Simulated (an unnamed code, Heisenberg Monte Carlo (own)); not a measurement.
**NiPt: the spin model worked by hand**

The couplings of NiPt come from one DFT run. What ordering temperature do they give in mean field, and can the program's values be reproduced by hand?

Program: the unnamed code. Level of theory: r²SCAN; plane-wave spin-polarised DFT, collinear, default PAW files, exchange couplings from one run's states. Results are calculated unless marked as measured.

In doubt: couplings from runs with rigid moments are approximate, which bears on exchange couplings and what follows from them.

## (1) Set-up

The structure is trigonal, space group R-3m (No. 166). The conventional cell has a = 2.707 Å, b = 2.707 Å, c = 12.689 Å, α = 90.00°, β = 90.00°, γ = 120.00°. Nearest to Ni lie 6 Pt at 2.63 Å and 6 Ni at 2.71 Å. Pt has 6 Ni at 2.63 Å and 6 Pt at 2.71 Å nearest. Farther neighbours are not listed.

As a file:

```cif
data_structure
_symmetry_space_group_name_H-M 'P 1'
_symmetry_Int_Tables_number 1
_cell_length_a 4.5092
_cell_length_b 4.5092
_cell_length_c 4.5092
_cell_angle_alpha 34.938
_cell_angle_beta 34.938
_cell_angle_gamma 34.938
_cell_volume 26.85
loop_
_atom_site_label
_atom_site_type_symbol
_atom_site_fract_x
_atom_site_fract_y
_atom_site_fract_z
_atom_site_occupancy
Ni1 Ni 0.00000 0.00000 0.00000 1
Pt2 Pt 0.50000 0.50000 0.50000 1
```

## (2) Given

input.yaml reads:

```yaml
crystal:
  lattice:
    - [1.3535998424, 0.7815012334, 4.2296453483]
    - [-1.3535998424, 0.7815012334, 4.2296453483]
    - [0.0, -1.5630024668, 4.2296453483]
  atoms:
    - { symbol: Ni, position: [0.0, 0.0, 0.0], spin: 1.0 }
    - { symbol: Pt, position: [0.5, 0.5, 0.5] }
magnetization:
  spin_polarized: true
kpoints:
  mp_grid: { grid: [20, 20, 20] }
  band_path:
    path:
      - [0.0, 0.0, 0.0]
      - [0.5, 0.5, 0.5]
      - [0.8105739669, 0.1894260331, 0.5]
      - [0.5, -0.1894260331, 0.1894260331]
      - [0.5, 0.0, 0.0]
      - [0.0, 0.0, 0.0]
      - [0.3447130166, -0.3447130166, 0.0]
    npoints: 11
hamiltonian:
  xc: r2scan
scf:
  occupations: { method: fermi_dirac, width: 0.15 }
  lower_state_search: "off"
output:
  write_bands: true
  eigenstates:
    nscf_kmesh: { grid: [22, 22, 22] }
    top_band: c27
    exchange_couplings: { magnetic: [{ species: Ni }] }
checkpoint:
  read: ground.run
```

The run is started by

```console
dft run input.yaml --threads 2 --pin off --max-ram 5120MiB --backend cpu --events-out ev --progress --plain --runs-dir out
```

Numbers of over 12 decimals in the logs are rounded to 6 here.

What it wrote:

```text
[...]
k-point 0 ↑: bands = [... 14 lower, 17.5684, 18.5179, 18.5179, 19.5781, 19.5781, 20.3633, 26.7528, 36.3323, ... 1 higher]
  k-point 1 ↑: bands = [... 14 lower, 17.5860, 18.4860, 18.5288, 19.0355, 19.5503, 20.9825, 26.7754, 36.4760, ... 1 higher]
  k-point 2 ↑: bands = [... 14 lower, 17.6360, 18.2571, 18.4835, 18.5632, 19.4695, 21.9045, 26.8580, 36.7330, ... 1 higher]
  k-point 780 ↓: bands = [... 14 lower, 18.7308, 18.7308, 19.0033, 19.0033, 20.1701, 20.1701, 33.6977, 36.8863, ... 1 higher]
[key lines of the parts left out:]
SCF converged after 2 iterations
Magnetization: 1.1266 μB (18.5633 up, 17.4367 down)
Free energy (F): -18382.351780 eV
Fermi energy:    20.359588 eV
```

Elapsed: 14 min, on 2 threads of Arm Neoverse V1, shared host; peak memory 1.9 GiB.

No rotation is typed; constrained moments failed or did not fit here, and the run fell back to rigid ones.

This run about the ferromagnetic state, at rigid moments, gave the couplings below. The convention is E = −Σ J_ij e_i·e_j over ordered pairs of unit vectors, so every pair counts twice and J > 0 favours parallel moments. The Ni atoms that carry the moments see the same couplings, so one of them stands for all; s is +1 for neighbours whose moment is parallel in this state and −1 for opposed ones.

| distance (Å) | neighbours z | s | J (meV) |
| --- | --- | --- | --- |
| 2.71 | 6 | +1 | 7.01 |
| 4.51 | 6 | +1 | 4.64 |
| 4.69 | 6 | +1 | 0.084 |
| 5.26 | 6 | +1 | -0.47 |
| 5.41 | 6 | +1 | 0.74 |
| 5.92 | 12 | +1 | 0.12 |
| 7.05 | 12 | +1 | 0.155 |
| 7.16 | 12 | +1 | -0.0107 |
| 7.55 | 6 | +1 | 0.0149 |
| 8.02 | 12 | +1 | 0.0468 |
| 8.12 | 6 | +1 | 0.026 |
| 8.60 | 6 | +1 | 0.0665 |
| 8.89 | 6 | +1 | 0.0554 |
| 9.02 | 6 | +1 | 0.339 |

Shells beyond 9.02 Å are left out: from this cut on the running sum stays, over the next shells, within 2.5 % of the sum out to 11.8 Å, so closeness to the program's value is partly built in; the exercise shows the formula.

## (3) Mean-field temperature

Replace the neighbours of one spin by their thermal mean, ⟨e_j⟩ = s_j m ẑ. Since each pair enters the energy twice, the spin feels E = −h e_z with h = 2 J₀ m and J₀ = Σ z s J. A classical unit vector in this field has m = L(h/k_BT), and the Langevin function starts as L(x) ≈ x/3. A solution with m ≠ 0 first appears where 2 J₀/(3 k_BT) = 1.

| distance (Å) | z × s × J | term (meV) | running J₀ (meV) | 2 J₀/3k_B (K) |
| --- | --- | --- | --- | --- |
| 2.71 | 6 × (+1) × (7.01) | 42.1 | 42.1 | 325 |
| 4.51 | 6 × (+1) × (4.64) | 27.8 | 69.9 | 541 |
| 4.69 | 6 × (+1) × (0.084) | 0.504 | 70.4 | 545 |
| 5.26 | 6 × (+1) × (-0.47) | -2.82 | 67.6 | 523 |
| 5.41 | 6 × (+1) × (0.74) | 4.44 | 72.0 | 557 |
| 5.92 | 12 × (+1) × (0.12) | 1.44 | 73.5 | 568 |
| 7.05 | 12 × (+1) × (0.155) | 1.86 | 75.3 | 583 |
| 7.16 | 12 × (+1) × (-0.0107) | -0.128 | 75.2 | 582 |
| 7.55 | 6 × (+1) × (0.0149) | 0.0894 | 75.3 | 582 |
| 8.02 | 12 × (+1) × (0.0468) | 0.562 | 75.8 | 587 |
| 8.12 | 6 × (+1) × (0.026) | 0.156 | 76.0 | 588 |
| 8.60 | 6 × (+1) × (0.0665) | 0.399 | 76.4 | 591 |
| 8.89 | 6 × (+1) × (0.0554) | 0.332 | 76.7 | 594 |
| 9.02 | 6 × (+1) × (0.339) | 2.03 | 78.8 | 609 |

With k_B = 0.08617 meV/K: T = 2 × 78.77 / (3 × 0.08617) = 609 K. The program, summing all shells, gives 610 K.

## (4) A magnon energy

A small precession e_i ∝ exp(iq·R_i) about the ferromagnet obeys ħω(q) = (2g/μ)[J(0) − J(q)], without damping, with g = 2, μ = 1.029 the moment in Bohr magnetons that a rotation carries, and J(q) = Σ J cos(q·R). At the point H2, q = (0.811, 0.189, 0.500) in fractions of the reciprocal vectors:

| distance (Å) | z | Σ cos(q·R) | (z − Σ cos) × J (meV) |
| --- | --- | --- | --- |
| 2.71 | 6 | -2.93 | 62.6 |
| 4.51 | 6 | -0.51 | 30.2 |
| 4.69 | 6 | 5.64 | 0.0304 |
| 5.26 | 6 | 0.90 | -2.40 |
| 5.41 | 6 | -2.80 | 6.51 |
| 5.92 | 12 | 0.74 | 1.35 |
| 7.05 | 12 | -2.34 | 2.22 |
| 7.16 | 12 | -5.08 | -0.183 |
| 7.55 | 6 | -2.19 | 0.122 |
| 8.02 | 12 | 3.04 | 0.419 |
| 8.12 | 6 | 4.95 | 0.0274 |
| 8.60 | 6 | 0.51 | 0.365 |
| 8.89 | 6 | 1.78 | 0.234 |
| 9.02 | 6 | -0.90 | 2.34 |

The sum is 104 meV, so ħω = 4 × 103.9 / 1.029 = 404 meV. The program's branch has 403 meV there.

## (5) Spin-wave stiffness

For small q, 1 − cos(q·R) ≈ (q·R)²/2, and the mean over directions gives q²R²/6. So ħω = D q² with D = (4/μ) Σ z J R²/6 = 872 meV Å² from the listed shells; the program's fit gives 869 meV Å². The two agree.

## (6) A check against total energies

The energy of a collinear order is −Σ z s J a spin, with the signs s of that order. Summed by program over every pair out to 11.8 Å, against the free energies of self-consistent runs at a smearing of 0.15 eV (meV a magnetic atom, above «ferro +»; q in fractions of the reciprocal vectors of the smallest cell):

| typed order | from the couplings | self-consistent | largest moment (μB) |
| --- | --- | --- | --- |
| antiferro q=(1/2,1/2,1/2) +− | 60.5 | 83.6 | 0.90 |

## (7) Summary of results

| Property | Result |
| --- | --- |
| J₀ from the table | 78.8 meV |
| mean-field temperature by hand | 609 K |
| mean-field temperature of the program | 610 K |
| magnon at H2, by hand and by the program | 404 and 403 meV |
| spin-wave stiffness, by hand and by the program | 872 and 869 meV Å² |

What this shows: The table gives J₀ = 78.8 meV and a mean-field temperature of 609 K, 0.021 % from the program's value. Summed by distance, the neighbours at 2.71 Å support the order most, with 42.1 meV. The couplings miss the energies of the other orders by up to 28 %; leaving out the last 1 Å of pairs moves the sums by up to 0.373 meV. Fluctuations lower the estimate: 468 K by Monte Carlo (own code), smoothed heat-capacity peak and 514 K by its susceptibility peak, against 610 K in mean field.

**Limits.** In sibling runs with other settings (strain; 1 of 1 at rigid moments) this order has 577 K in mean field. This exercise is set only for crystals whose listed pairs give the program's mean-field value within 4 %, so that agreement is no test of the method. Temperatures are for classical spins of fixed length. Couplings at rigid moments can miss size and sign. The cell is a computed entry of a database, at its computed volume; whether it is the phase that this substance takes at low temperature was not checked, so the results belong to this structure alone. The program's own search for lower states was off in the run that this rests on.

[Logs and program files are shortened in this print: banners, set-up blocks, solver, clock and traceback lines can be left out without a mark of their own.]

[Logs are printed without paths, hosts, clocks, repeated set-up lines and the standing remarks that a program may print on its own settings, such as how far it seeks lower states.]

[Hosts, paths, dates, database ids (printed as entryN), source tags and the programs' standing remarks are cut or masked in the printed files.]

[Where a cell is said to come from a database of computed structures, the database is the Materials Project.]
